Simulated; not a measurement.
## Sn_Ga in GaN (P6_3mc), charge 0

Wanted: the geometry of Sn_Ga at charge 0 in GaN (P6_3mc), and the states that it brings. We take a cell of 72 host atoms with 1 Ga taken out and 1 Sn put in.

Main program and level: unnamed code; plane-wave PAW DFT, r2SCAN; relaxation and single points of a defect supercell.

## (1) Starting point

The cell holds 72 atoms: 35 Ga, 36 N and 1 Sn. Cell: a = 9.550 Å, b = 9.550 Å, c = 10.368 Å, α = 90.0°, β = 90.0°, γ = 120.0°. It derives from GaN (space group P6_3mc). Nearest the centre at fractional (0.444, 0.556, 0.500): Sn34 at 0.00 Å, N11 at 1.95 Å, N43 at 1.95 Å, N35 at 1.95 Å, N40 at 1.95 Å, Ga9 at 3.18 Å, Ga13 at 3.18 Å, Ga41 at 3.18 Å.

Structure file:

```xyz
72
Lattice="9.5498 0.0000 0.0000 -4.7749 8.2704 0.0000 0.0000 0.0000 10.3677" Properties=species:S:1:pos:R:3 pbc="T T T"
Ga    1.5916    0.9189    2.5873
Ga    0.0000    1.8379    5.1792
N     1.5916    0.9189    4.5405
N     0.0000    1.8379    1.9486
Ga    1.5916    0.9189    7.7711
Ga    0.0000    1.8379   10.3630
N     1.5916    0.9189    9.7243
N     0.0000    1.8379    7.1324
Ga    0.0000    3.6757    2.5873
Ga   -1.5916    4.5947    5.1792
N     0.0000    3.6757    4.5405
N    -1.5916    4.5947    1.9486
Ga    0.0000    3.6757    7.7711
Ga   -1.5916    4.5947   10.3630
N     0.0000    3.6757    9.7243
N    -1.5916    4.5947    7.1324
Ga   -1.5916    6.4325    2.5873
Ga   -3.1833    7.3515    5.1792
N    -1.5916    6.4325    4.5405
N    -3.1833    7.3515    1.9486
Ga   -1.5916    6.4325    7.7711
Ga   -3.1833    7.3515   10.3630
N    -1.5916    6.4325    9.7243
N    -3.1833    7.3515    7.1324
Ga    4.7749    0.9189    2.5873
Ga    3.1833    1.8379    5.1792
N     4.7749    0.9189    4.5405
N     3.1833    1.8379    1.9486
Ga    4.7749    0.9189    7.7711
Ga    3.1833    1.8379   10.3630
N     4.7749    0.9189    9.7243
N     3.1833    1.8379    7.1324
Ga    3.1833    3.6757    2.5873
Sn    1.5916    4.5947    5.1792
N     3.1833    3.6757    4.5405
N     1.5916    4.5947    1.9486
Ga    3.1833    3.6757    7.7711
Ga    1.5916    4.5947   10.3630
N     3.1833    3.6757    9.7243
N     1.5916    4.5947    7.1324
Ga    1.5916    6.4325    2.5873
Ga    0.0000    7.3515    5.1792
N     1.5916    6.4325    4.5405
N     0.0000    7.3515    1.9486
Ga    1.5916    6.4325    7.7711
Ga    0.0000    7.3515   10.3630
N     1.5916    6.4325    9.7243
N     0.0000    7.3515    7.1324
Ga    7.9582    0.9189    2.5873
Ga    6.3665    1.8379    5.1792
N     7.9582    0.9189    4.5405
N     6.3665    1.8379    1.9486
Ga    7.9582    0.9189    7.7711
Ga    6.3665    1.8379   10.3630
N     7.9582    0.9189    9.7243
N     6.3665    1.8379    7.1324
Ga    6.3665    3.6757    2.5873
Ga    4.7749    4.5947    5.1792
N     6.3665    3.6757    4.5405
N     4.7749    4.5947    1.9486
Ga    6.3665    3.6757    7.7711
Ga    4.7749    4.5947   10.3630
N     6.3665    3.6757    9.7243
N     4.7749    4.5947    7.1324
Ga    4.7749    6.4325    2.5873
Ga    3.1833    7.3515    5.1792
N     4.7749    6.4325    4.5405
N     3.1833    7.3515    1.9486
Ga    4.7749    6.4325    7.7711
Ga    3.1833    7.3515   10.3630
N     4.7749    6.4325    9.7243
N     3.1833    7.3515    7.1324
```

The host's dielectric constants go in as inputs: (5.83, 5.83, 6.02) for the electrons alone, (10.10, 10.10, 11.19) with the ions, computed on the host (DFPT, PBEsol, on the r2SCAN cell), and a cell off the functional's own equilibrium shifts the ionic part.

The cell's shortest repeat is 9.5 Å.

The total moment is held at 1 μB.

## (2) Geometry, r2SCAN

Each atom starts 0.05 Å or so off its site in a random direction: a symmetric start keeps its symmetry, and would miss off-centre moves and Jahn–Teller distortions. Forces are taken at one point at (¼, ¼, ¼). The electron count is odd, so at least one spin is unpaired; this run locks the moment at 1 μB.

The input, q0_M1.relax/input.yaml:

```yaml
crystal:
  lattice:
    - [3.18327254, 0.0, 0.0]
    - [-1.59163627, 2.75679489, 0.0]
    - [0.0, 0.0, 5.18383161]
  atoms:
    - { symbol: Ga, position: [0.66666667, 0.33333333, 0.49910624] }
    - { symbol: Ga, position: [0.33333333, 0.66666667, 0.99910624] }
    - { symbol: "N", position: [0.66666667, 0.33333333, 0.87589376] }
    - { symbol: "N", position: [0.33333333, 0.66666667, 0.37589376] }
  supercell: [3, 3, 2]
  defects: [{ substitution: { at: 33, symbol: Sn } }]
basis:
  ecutwfc: 500
  xc_grid: 2
hamiltonian:
  xc: r2scan
  pseudopotentials: { kind: paw, paw: { folder: soft_1 } }
kpoints:
  mp_grid: { grid: [1, 1, 1], shift: [0.25, 0.25, 0.25] }
magnetization:
  spin_polarized: true
  initial_magnetization: 1
  spin_locking: { lock_magnetization: hard }
scf:
  occupations: { method: fixed }
  max_iter: 80
output:
  forces: true
  charged_corrections: { epsilon: [5.83, 5.83, 6.02], static_epsilon: [10.1, 10.1, 11.19] }
relax:
  f_tol: 0.02
  max_steps: 80
  random_displacement: { amplitude: 0.05, seed: 2943 }
checkpoint:
  write: "../q0_M1.relax.run"
  compress: false
  write_wavefunctions: true
  write_every: 100000
```

Command:

```bash
$ dft run input.yaml --threads 8 --pin off --max-ram 15073MiB --backend cpu --events-out ev --progress --plain --runs-dir out
```

Numbers of over 12 decimals in the logs are rounded to 6 here.

The log of the run:

```text
[... repeated set-up lines and file paths are left out, and long positions are rounded to six places ...]
Warning: This run holds its total moment fixed (magnetization.spin_locking.lock_magnetization: hard) and mixes its density by anderson or broyden (scf.mixing.algorithm, typed or taken by auto). [...]
Engine: dft, aarch64-unknown-linux-gnu
Pseudopotentials: kind: paw
Pseudopotential: Ga, paw, valence charge 13, recommended cutoff 500 eV (meta_gga), soft_1/Ga.paw
Pseudopotential: N, paw, valence charge 5, recommended cutoff 500 eV (meta_gga), soft_1/N.paw
Pseudopotential: Sn, paw, valence charge 14, recommended cutoff 500 eV (meta_gga), soft_1/Sn.paw
Functional definition: r2SCAN
  parameter k0 = 0.174
  parameter k1 = 0.065
  parameter a1 = 4.9479
  exchange = r2scan_x(k0 = k0, k1 = k1, a1 = a1)
  correlation = r2scan_c
Crystal: 72 atoms, lattice volume = 818.845 Å³
Basis set: ecut = 500 eV, 20899 PW (Γ), exchange–correlation on 144×144×160 points (8 copies of the dense FFT grid, shifted against one another)
Bands: 397, of which v1, the nominal top of the filled ones, is band 325 counted from 1 (324 counted from 0)
Symmetry: 1 space group operations
k-points: 1
Non-local potential: Ga, projectors of the file, l = 0: 2, l = 1: 2, l = 2: 3, l = 3: 1
Non-local potential: N, projectors of the file, l = 0: 2, l = 1: 2, l = 2: 1
Non-local potential: Sn, projectors of the file, l = 0: 2, l = 1: 2, l = 2: 2, l = 3: 1
PAW form: soft (Blöchl's): semilocal exchange-correlation on the pseudo side does not see the compensation charge
PAW frozen core: Ga, regenerated for the run's functional (the file was generated under x = pbe(κ = 0.804, μ = 0.219515), c = pbe(β = 0.066725))
PAW frozen core: N, regenerated for the run's functional (the file was generated under x = pbe(κ = 0.804, μ = 0.219515), c = pbe(β = 0.066725))
PAW frozen core: Sn, regenerated for the run's functional (the file was generated under x = pbe(κ = 0.804, μ = 0.219515), c = pbe(β = 0.066725))
PAW one-centre angular grid: Ga, 590 points (default); XC on 160 Gauss nodes
PAW one-centre angular grid: N, 302 points (default); XC on 160 Gauss nodes
PAW one-centre angular grid: Sn, 590 points (default); XC on 160 Gauss nodes
Initial density: superposition of atomic densities (chi_scale 0.1, normalization cell, long waves kept (reshape's long-wave potential 0.04 eV rms))
Starting moments: Σ|m| = 1 μB on 72 of 72 sites
Initial wavefunctions: pseudopotential atomic-orbital guess
Functional: x = r2scan, c = r2scan; τ floored in thin density (d = 2e-4 eV/Å³)
SCF iter   1: F=—  HF=-152611.545275 eV  |F-HF|=—  |Δ(HF+E_count)|=         —  Δρ=5.86e-2 (↑5.70e-2 ↓5.86e-2)  dr2=9.10e1  dr2_τ=2.64e0  dr2_m=2.07e-2  M=1.000 μB ∫|m|=1.032 μB  β_m=1.20  ethr=3.10e-3  ⟨swp⟩=5.0  Hψ=2107  notcnv=0  defer=138
preconditioner: auto → Resta (q_TF=auto, 2.625 Å⁻¹)  ε∞=4.4  [insulator: Δε(μ)=0.824 eV  Ē_g=18.014 eV  n_scr=236 (ndim 8)  ℏωp=33.1 eV  f_vac=0.000  ε∞_Penn≈4.4]
spin=Collinear: Resta preconditioning applied to the charge; magnetization (m = ρ↑ − ρ↓) channel mixes plain (no charge-response kernel on spin).
SCF iter   2: F=—  HF=-152596.339047 eV  |F-HF|=—  |Δ(HF+E_count)|=    1.52e1  Δρ=3.68e-2 (↑3.68e-2 ↓3.64e-2)  dr2=3.22e1  dr2_τ=1.32e-1  dr2_m=1.10e-3  M=1.000 μB ∫|m|=1.093 μB  β_m=1.20  ethr=3.10e-3  ⟨swp⟩=2.0  Hψ=1502  notcnv=0  defer=130  κ⁻¹=1.0e0(r=1)
SCF iter   3: F=—  HF=-152593.680678 eV  |F-HF|=—  |Δ(HF+E_count)|=    2.66e0  Δρ=1.69e-2 (↑1.66e-2 ↓1.69e-2)  dr2=5.04e0  dr2_τ=2.98e-2  dr2_m=9.63e-4  M=1.000 μB ∫|m|=1.130 μB  β_m=1.20  ethr=3.10e-3  ⟨swp⟩=2.5  Hψ=1306  notcnv=0  defer=136  κ⁻¹=7.5e-2(r=2)
SCF iter   4: F=—  HF=-152593.651220 eV  |F-HF|=—  |Δ(HF+E_count)|=   2.95e-2  Δρ=9.43e-3 (↑9.43e-3 ↓9.26e-3)  dr2=1.60e0  dr2_τ=1.53e-2  dr2_m=2.25e-4  M=1.000 μB ∫|m|=1.123 μB  β_m=1.20  ethr=7.77e-4  ⟨swp⟩=2.0  Hψ=872  notcnv=0  defer=141  κ⁻¹=9.8e-3(r=3)
SCF iter   5: F=—  HF=-152593.557778 eV  |F-HF|=—  |Δ(HF+E_count)|=   9.34e-2  Δρ=2.36e-3 (↑2.36e-3 ↓2.04e-3)  dr2=7.76e-2  dr2_τ=5.64e-4  dr2_m=4.30e-4  M=1.000 μB ∫|m|=1.114 μB  β_m=1.20  ethr=2.46e-4  ⟨swp⟩=3.0  Hψ=1313  notcnv=0  defer=141  κ⁻¹=1.6e-4(r=4)
SCF iter   6: F=—  HF=-152593.603457 eV  |F-HF|=—  |Δ(HF+E_count)|=   4.57e-2  Δρ=1.65e-3 (↑1.29e-3 ↓1.65e-3)  dr2=3.13e-2  dr2_τ=1.69e-4  dr2_m=4.09e-4  M=1.000 μB ∫|m|=1.126 μB  β_m=1.20  ethr=1.20e-5  ⟨swp⟩=3.0  Hψ=1298  notcnv=0  defer=141  κ⁻¹=1.5e-4(r=5)
SCF iter   7: F=—  HF=-152593.623582 eV  |F-HF|=—  |Δ(HF+E_count)|=   2.01e-2  Δρ=3.84e-4 (↑3.84e-4 ↓3.70e-4)  dr2=3.01e-3  dr2_τ=1.72e-5  dr2_m=2.06e-5  M=1.000 μB ∫|m|=1.126 μB  β_m=1.20  ethr=4.82e-6  ⟨swp⟩=2.0  Hψ=1299  notcnv=0  defer=141  κ⁻¹=1.9e-5(r=6)
SCF iter   8: F=—  HF=-152593.623777 eV  |F-HF|=—  |Δ(HF+E_count)|=   1.95e-4  Δρ=1.49e-4 (↑1.49e-4 ↓1.47e-4)  dr2=3.34e-4  dr2_τ=8.53e-6  dr2_m=4.76e-6  M=1.000 μB ∫|m|=1.118 μB  β_m=1.20  ethr=4.65e-7  ⟨swp⟩=2.0  Hψ=1442  notcnv=0  defer=141  κ⁻¹=8.6e-6(r=7)
SCF iter   9: F=—  HF=-152593.624159 eV  |F-HF|=—  |Δ(HF+E_count)|=   3.82e-4  Δρ=9.49e-5 (↑8.93e-5 ↓9.49e-5)  dr2=1.30e-4  dr2_τ=1.33e-6  dr2_m=1.28e-6  M=1.000 μB ∫|m|=1.119 μB  β_m=1.20  ethr=5.15e-8  ⟨swp⟩=2.0  Hψ=1250  notcnv=0  defer=141  κ⁻¹=8.7e-7(r=8)
SCF iter  10: F=—  HF=-152593.624529 eV  |F-HF|=—  |Δ(HF+E_count)|=   3.70e-4  Δρ=4.37e-5 (↑4.37e-5 ↓3.90e-5)  dr2=2.24e-5  dr2_τ=2.41e-7  dr2_m=2.10e-7  M=1.000 μB ∫|m|=1.121 μB  β_m=1.20  ethr=2.01e-8  ⟨swp⟩=2.0  Hψ=1309  notcnv=0  defer=141  κ⁻¹=3.8e-7(r=8)
SCF iter  11: F=—  HF=-152593.624590 eV  |F-HF|=—  |Δ(HF+E_count)|=   6.13e-5  Δρ=2.57e-5 (↑2.51e-5 ↓2.57e-5)  dr2=1.00e-5  dr2_τ=6.53e-8  dr2_m=4.25e-8  M=1.000 μB ∫|m|=1.120 μB  β_m=1.20  ethr=1.54e-9  ⟨swp⟩=3.0  Hψ=2095  notcnv=0  κ⁻¹=5.3e-7(r=8)
SCF iter  12: F=—  HF=-152593.624599 eV  |F-HF|=—  |Δ(HF+E_count)|=   8.74e-6  Δρ=1.11e-5 (↑1.11e-5 ↓1.01e-5)  dr2=1.87e-6  dr2_τ=2.16e-8  dr2_m=8.79e-8  M=1.000 μB ∫|m|=1.120 μB  β_m=1.20  ethr=1.54e-9  ⟨swp⟩=3.0  Hψ=2073  notcnv=0  κ⁻¹=5.0e-7(r=8)
SCF iter  13: F=-152593.624600 eV  HF=-152593.624600 eV  |F-HF|=3.38e-7  |Δ(HF+E_count)|=   1.04e-6  Δρ=3.43e-6 (↑3.43e-6 ↓2.82e-6)  dr2=1.33e-7  dr2_τ=1.17e-9  dr2_m=7.99e-9  M=1.000 μB ∫|m|=1.120 μB  ethr=2.88e-10  ⟨swp⟩=3.0  Hψ=1936  notcnv=0
SCF 1 converged in 13 iterations: F = -152593.624600 eV  dr2 = 1.33e-7
  greatest PAW one-centre occupation: 0.994 electrons in one spin orbital (limit 2), on the Ga atom at site 21 (counted from 0), in its partial waves of l = 2
[...]
relax step   4: F+E_penalty+E_count = -152596.31801946 eV  Δ(F+E_penalty+E_count) = -2.412e-2 eV  max|allowed force component| = 1.429e-1 eV/Å  Δτ_max = 0.0450 Å  (8 SCF iters, dr2 threshold 9.36e-6 eV, accepted)
relax step   5: F+E_penalty+E_count = -152596.32104268 eV  Δ(F+E_penalty+E_count) = -3.023e-3 eV  max|allowed force component| = 2.719e-2 eV/Å  Δτ_max = 0.0268 Å  (8 SCF iters, dr2 threshold 1.73e-6 eV, accepted)
SCF iter   1: F=—  HF=-152596.320437 eV  |F-HF|=—  |Δ(HF+E_count)|=         —  Δρ=1.57e-4 (↑1.57e-4 ↓1.57e-4)  dr2=2.94e-4  dr2_τ=1.83e-4  dr2_m=1.02e-5  M=1.000 μB ∫|m|=1.133 μB  β_m=1.20  ethr=4.34e-7  ⟨swp⟩=4.5  Hψ=1802  notcnv=0  defer=141
SCF iter   2: F=—  HF=-152596.320723 eV  |F-HF|=—  |Δ(HF+E_count)|=   2.86e-4  Δρ=1.11e-4 (↑1.11e-4 ↓1.08e-4)  dr2=1.43e-4  dr2_τ=4.66e-7  dr2_m=2.09e-7  M=1.000 μB ∫|m|=1.133 μB  β_m=1.20  ethr=4.52e-8  ⟨swp⟩=2.0  Hψ=1509  notcnv=0  defer=134  κ⁻¹=1.0e0(r=1)
SCF iter   3: F=—  HF=-152596.320699 eV  |F-HF|=—  |Δ(HF+E_count)|=   2.44e-5  Δρ=6.00e-5 (↑5.87e-5 ↓6.00e-5)  dr2=4.32e-5  dr2_τ=2.37e-7  dr2_m=4.83e-8  M=1.000 μB ∫|m|=1.133 μB  β_m=1.20  ethr=2.20e-8  ⟨swp⟩=2.5  Hψ=1260  notcnv=0  defer=134  κ⁻¹=1.4e-1(r=2)
SCF iter   4: F=—  HF=-152596.321227 eV  |F-HF|=—  |Δ(HF+E_count)|=   5.28e-4  Δρ=1.56e-5 (↑1.56e-5 ↓1.51e-5)  dr2=6.66e-6  dr2_τ=3.65e-8  dr2_m=2.35e-8  M=1.000 μB ∫|m|=1.133 μB  β_m=1.20  ethr=6.65e-9  ⟨swp⟩=2.0  Hψ=1307  notcnv=0  defer=134  κ⁻¹=8.4e-3(r=3)
SCF iter   5: F=—  HF=-152596.321229 eV  |F-HF|=—  |Δ(HF+E_count)|=   2.30e-6  Δρ=7.44e-6 (↑7.44e-6 ↓6.87e-6)  dr2=1.70e-6  dr2_τ=8.09e-9  dr2_m=1.53e-8  M=1.000 μB ∫|m|=1.133 μB  β_m=1.20  ethr=1.03e-9  ⟨swp⟩=2.0  Hψ=1307  notcnv=0  defer=134  κ⁻¹=2.5e-3(r=4)
SCF iter   6: F=—  HF=-152596.321230 eV  |F-HF|=—  |Δ(HF+E_count)|=   5.39e-7  Δρ=5.13e-6 (↑5.02e-6 ↓5.13e-6)  dr2=7.17e-7  dr2_τ=2.85e-9  dr2_m=3.21e-9  M=1.000 μB ∫|m|=1.133 μB  β_m=1.20  ethr=2.63e-10  ⟨swp⟩=2.0  Hψ=1252  notcnv=0  defer=134  κ⁻¹=6.1e-4(r=5)
SCF iter   7: F=—  HF=-152596.321230 eV  |F-HF|=—  |Δ(HF+E_count)|=   4.18e-8  Δρ=1.53e-6 (↑1.53e-6 ↓1.47e-6)  dr2=5.82e-8  dr2_τ=5.80e-10  dr2_m=3.61e-9  M=1.000 μB ∫|m|=1.133 μB  β_m=1.20  ethr=1.54e-11  ⟨swp⟩=2.5  Hψ=2385  notcnv=0  κ⁻¹=1.7e-4(r=6)
SCF iter   8: F=-152596.321230 eV  HF=-152596.321230 eV  |F-HF|=2.42e-8  |Δ(HF+E_count)|=   7.83e-9  Δρ=6.81e-7 (↑6.81e-7 ↓6.20e-7)  dr2=1.17e-8  dr2_τ=8.04e-11  dr2_m=2.43e-10  M=1.000 μB ∫|m|=1.133 μB  ethr=8.96e-12  ⟨swp⟩=3.5  Hψ=2060  notcnv=0
SCF 6 converged in 8 iterations: F = -152596.321230 eV  dr2 = 1.17e-8
relax step   6: F+E_penalty+E_count = -152596.32122997 eV  Δ(F+E_penalty+E_count) = -1.873e-4 eV  max|allowed force component| = 1.111e-2 eV/Å  Δτ_max = 0.0029 Å  (8 SCF iters, accepted)
NSCF: frozen V_eff on 1 k-points
the band table was solved once a step of the walk had ended and its energy, with any forces and stress, was formed, with the checks that follow a solve (3004 applications of the Hamiltonian). They found nothing against the state; [...]
iter 1 solved again at ethr=1.81e-12 eV; its pass at ethr=3.10e-3 eV (dr2=1.17e-8 eV) is discarded
SCF iter   1: F=—  HF=-152596.321230 eV  |F-HF|=—  |Δ(HF+E_count)|=         —  Δρ=6.81e-7 (↑6.81e-7 ↓6.20e-7)  dr2=1.17e-8  dr2_τ=8.03e-11  dr2_m=2.43e-10  M=1.000 μB ∫|m|=1.133 μB  β_m=1.20  ethr=1.81e-12  ⟨swp⟩=2.0  Hψ=2825  notcnv=0
SCF iter   2: F=-152596.321230 eV  HF=-152596.321230 eV  |F-HF|=1.35e-8  |Δ(HF+E_count)|=   1.40e-8  Δρ=4.94e-7 (↑4.92e-7 ↓4.94e-7)  dr2=6.82e-9  dr2_τ=3.44e-11  dr2_m=1.87e-11  M=1.000 μB ∫|m|=1.133 μB  ethr=1.80e-12  ⟨swp⟩=2.5  Hψ=1452  notcnv=0
SCF 7 converged in 2 iterations: F = -152596.321230 eV  dr2 = 6.82e-9
NSCF: frozen V_eff on 1 k-points
the band table was solved once a step of the walk had ended and its energy, with any forces and stress, was formed, with the checks that follow a solve (2246 applications of the Hamiltonian). They found nothing against the state; [...]
SCF converged after 2 iterations
Stability not checked: this state was not tested for a lower state beside it, because the mixer in use, unlike msr1, does not test its closes by its own steps (another_mixer; see scf.mixing.algorithm and scf.lower_state_search)
Magnetization: 1.0000 μB (325.0000 up, 324.0000 down)
Absolute magnetization: 1.1263 μB (∫|ρ↑−ρ↓|, with the PAW one-centre terms)
Spin contamination: 0.0024 ħ² per cell (⟨S²⟩ above its minimum at these occupations)
Per-site moments (μB) at R_I (Å): [(0.000237343, 0.800518), (-0.000107923, 0.794736), (0.00934379, 0.801584), [... 69 left out ...]
Free energy (F): -152596.321230 eV
Harris-Foulkes:  -152596.321230 eV  (|F-HF|=1.35e-8)
Internal energy: -152596.321230 eV  (E = F + TS)
E sigma→0 (E₀):  -152596.321230 eV
Fermi energy:    12.896777 (↑ 12.896777, ↓ 9.322632) eV
--- Per-component energies (eV) ---
  E_band       = -497.610201
  E_kinetic    = 8727.323779
  E_local      = -50469.959234  (includes V_loc(G=0)·N_el)
  E_nonlocal   = -1673.617938
  E_hartree    = 31950.119433
  E_xc         = -4234.972362
  E_vxc        = -5077.283676  (∫ρ·V_xc dr)
  E_paw        = -79476.737671  (= ΣΔE_a)
  E_vpaw       = -16181.952511  (= ΣTr[D̂ρ^β])
  E_aug_tail   = 0.000928  (compensation charges beyond the density's cutoff)
  E_vtau       = 277.639922  (kinetic-family band-sum trace: ∫τ·v_τ [+ j·A + Jᵃ·Aᵃ] dr)
  E_ewald      = -57395.291866
  E_core_change = -23.186299  (= ΣΔE_core)
  E_smearing   = -0.000000  (= −TS)
  E_closure    = 0.000000  (closes the sum)
  Σ components = -152596.321230   (vs F -152596.321230, Δ=0.00e0)
--- Forces (eV/Å), atoms counted from 1 ---
  atom   1  Ga    -0.00233799     0.00440873    -0.00109064
  atom   2  Ga    -0.00096801     0.00757805    -0.00494263
  [... 6 atoms left out ...]
  atom   9  Ga     0.00216056    -0.00316896     0.00688013
  [... 1 atom left out ...]
  atom  11  N     -0.00365688     0.00109466     0.00247658
  [... 1 atom left out ...]
  atom  13  Ga     0.00843402     0.00236602    -0.00068280
  [... 19 atoms left out ...]
  atom  33  Ga    -0.00163165    -0.00010516     0.00876895
  atom  34  Sn    -0.00082139    -0.00624778     0.00090993
  atom  35  N      0.00530869    -0.00082186     0.00262394
  [... 4 atoms left out ...]
  atom  40  N      0.00098862     0.00179259    -0.01115992
  atom  41  Ga     0.00277062    -0.00157582     0.00642682
  [... 1 atom left out ...]
  atom  43  N     -0.00096764     0.00436249     0.00292942
  [... 1 atom left out ...]
  atom  45  Ga     0.00157499    -0.00872299     0.00033905
  [... 27 atoms left out ...]
  max |Σ_I F_I| component: 4.24e-3 eV/Å
--- Band table (eV) ---
  k-point 0 ↑: bands = ["-11.3532", "-11.3520", "-11.3161", "-11.1653", [... 389 left out ...] "18.7621", "18.8169", "18.9935", "19.0623"]
  k-point 0 ↓: bands = ["-11.2798", "-11.2771", "-11.2532", "-11.0940", [... 389 left out ...] "18.7939", "18.8462", "19.0144", "19.0891"]
--- Relaxed structure (6 steps of the walk, 6 accepted, 0 SCFs on fresh bases) ---
  F+E_penalty+E_count = -152596.32122997 eV   max|allowed force component| = 1.111e-2 eV/Å
  atoms:
    - { symbol: Ga, position: [0.221947, 0.110414, 0.248614] }
    - { symbol: Ga, position: [0.108214, 0.219383, 0.499120] }
    [... 6 atoms left out ...]
    - { symbol: Ga, position: [0.219106, 0.442611, 0.242995] }
    [... 1 atom left out ...]
    - { symbol: N, position: [0.205967, 0.436354, 0.429969] }
    [... 1 atom left out ...]
    - { symbol: Ga, position: [0.217911, 0.442304, 0.754265] }
    [... 19 atoms left out ...]
    - { symbol: Ga, position: [0.557107, 0.442585, 0.242827] }
    - { symbol: Sn, position: [0.443973, 0.555628, 0.501475] }
    - { symbol: N, position: [0.562942, 0.436716, 0.429732] }
    [... 4 atoms left out ...]
    - { symbol: N, position: [0.443978, 0.555515, 0.708275] }
    - { symbol: Ga, position: [0.557107, 0.780692, 0.243028] }
    [... 1 atom left out ...]
    - { symbol: N, position: [0.563194, 0.793685, 0.429963] }
    [... 1 atom left out ...]
    - { symbol: Ga, position: [0.557304, 0.781733, 0.754263] }
    [... 27 atoms left out ...]
```

Wall time 4.3 min (8 threads of Arm Neoverse V1, shared host); peak memory 5 GiB; 33 min of CPU time.

The steps of the relaxation:

```csv
step,energy less that of the first step (eV),largest force component (eV/Å)
1,0.0000,3.8864
2,-2.1518,1.1427
3,-2.6693,0.3325
4,-2.6934,0.1429
5,-2.6964,0.0272
6,-2.6966,0.0111
```

The atoms that moved most (Å, from the sites as typed, ahead of the random displacement, the mean shift of all atoms taken out):

```csv
atom,dx,dy,dz,length
N40,-0.002,0.000,0.219,0.219
N11,-0.114,-0.066,-0.075,0.152
N43,-0.001,0.132,-0.075,0.152
N35,0.110,-0.063,-0.077,0.149
Ga33,0.026,-0.015,-0.062,0.069
Ga13,-0.029,-0.017,0.057,0.066
Ga45,0.000,0.033,0.057,0.066
Ga41,0.003,0.025,-0.060,0.065
```

The largest force component ends at 0.0111 eV/Å, within the tolerance of 0.02 eV/Å. The energy fell by 2.70 eV, counted from the randomly displaced start.

Neighbours of Sn34 at the end:

```csv
atom,distance (Å)
N35,2.103
N11,2.103
N43,2.104
N40,2.144
Ga2,3.209
Ga10,3.209
Ga66,3.209
Ga26,3.210
Ga58,3.210
Ga42,3.211
Ga37,3.219
Ga13,3.219
Ga45,3.220
N36,3.257
Ga9,3.262
Ga41,3.263
```

(Part 1 of 2 ends here.)

[Logs are printed without paths, hosts, clocks, repeated set-up lines and the standing remarks that a program may print on its own settings, such as how far it seeks lower states.]

[Hosts, paths, dates, database ids (printed as entryN), source tags and the programs' standing remarks are cut or masked in the printed files.]

[A defect's name tells the site on which it was built; relaxed atoms can leave that site.]

[For some hosts the program warned that the k-mesh of the response run may be too coarse for force constants and the static dielectric constant; such warnings are not shown here.]
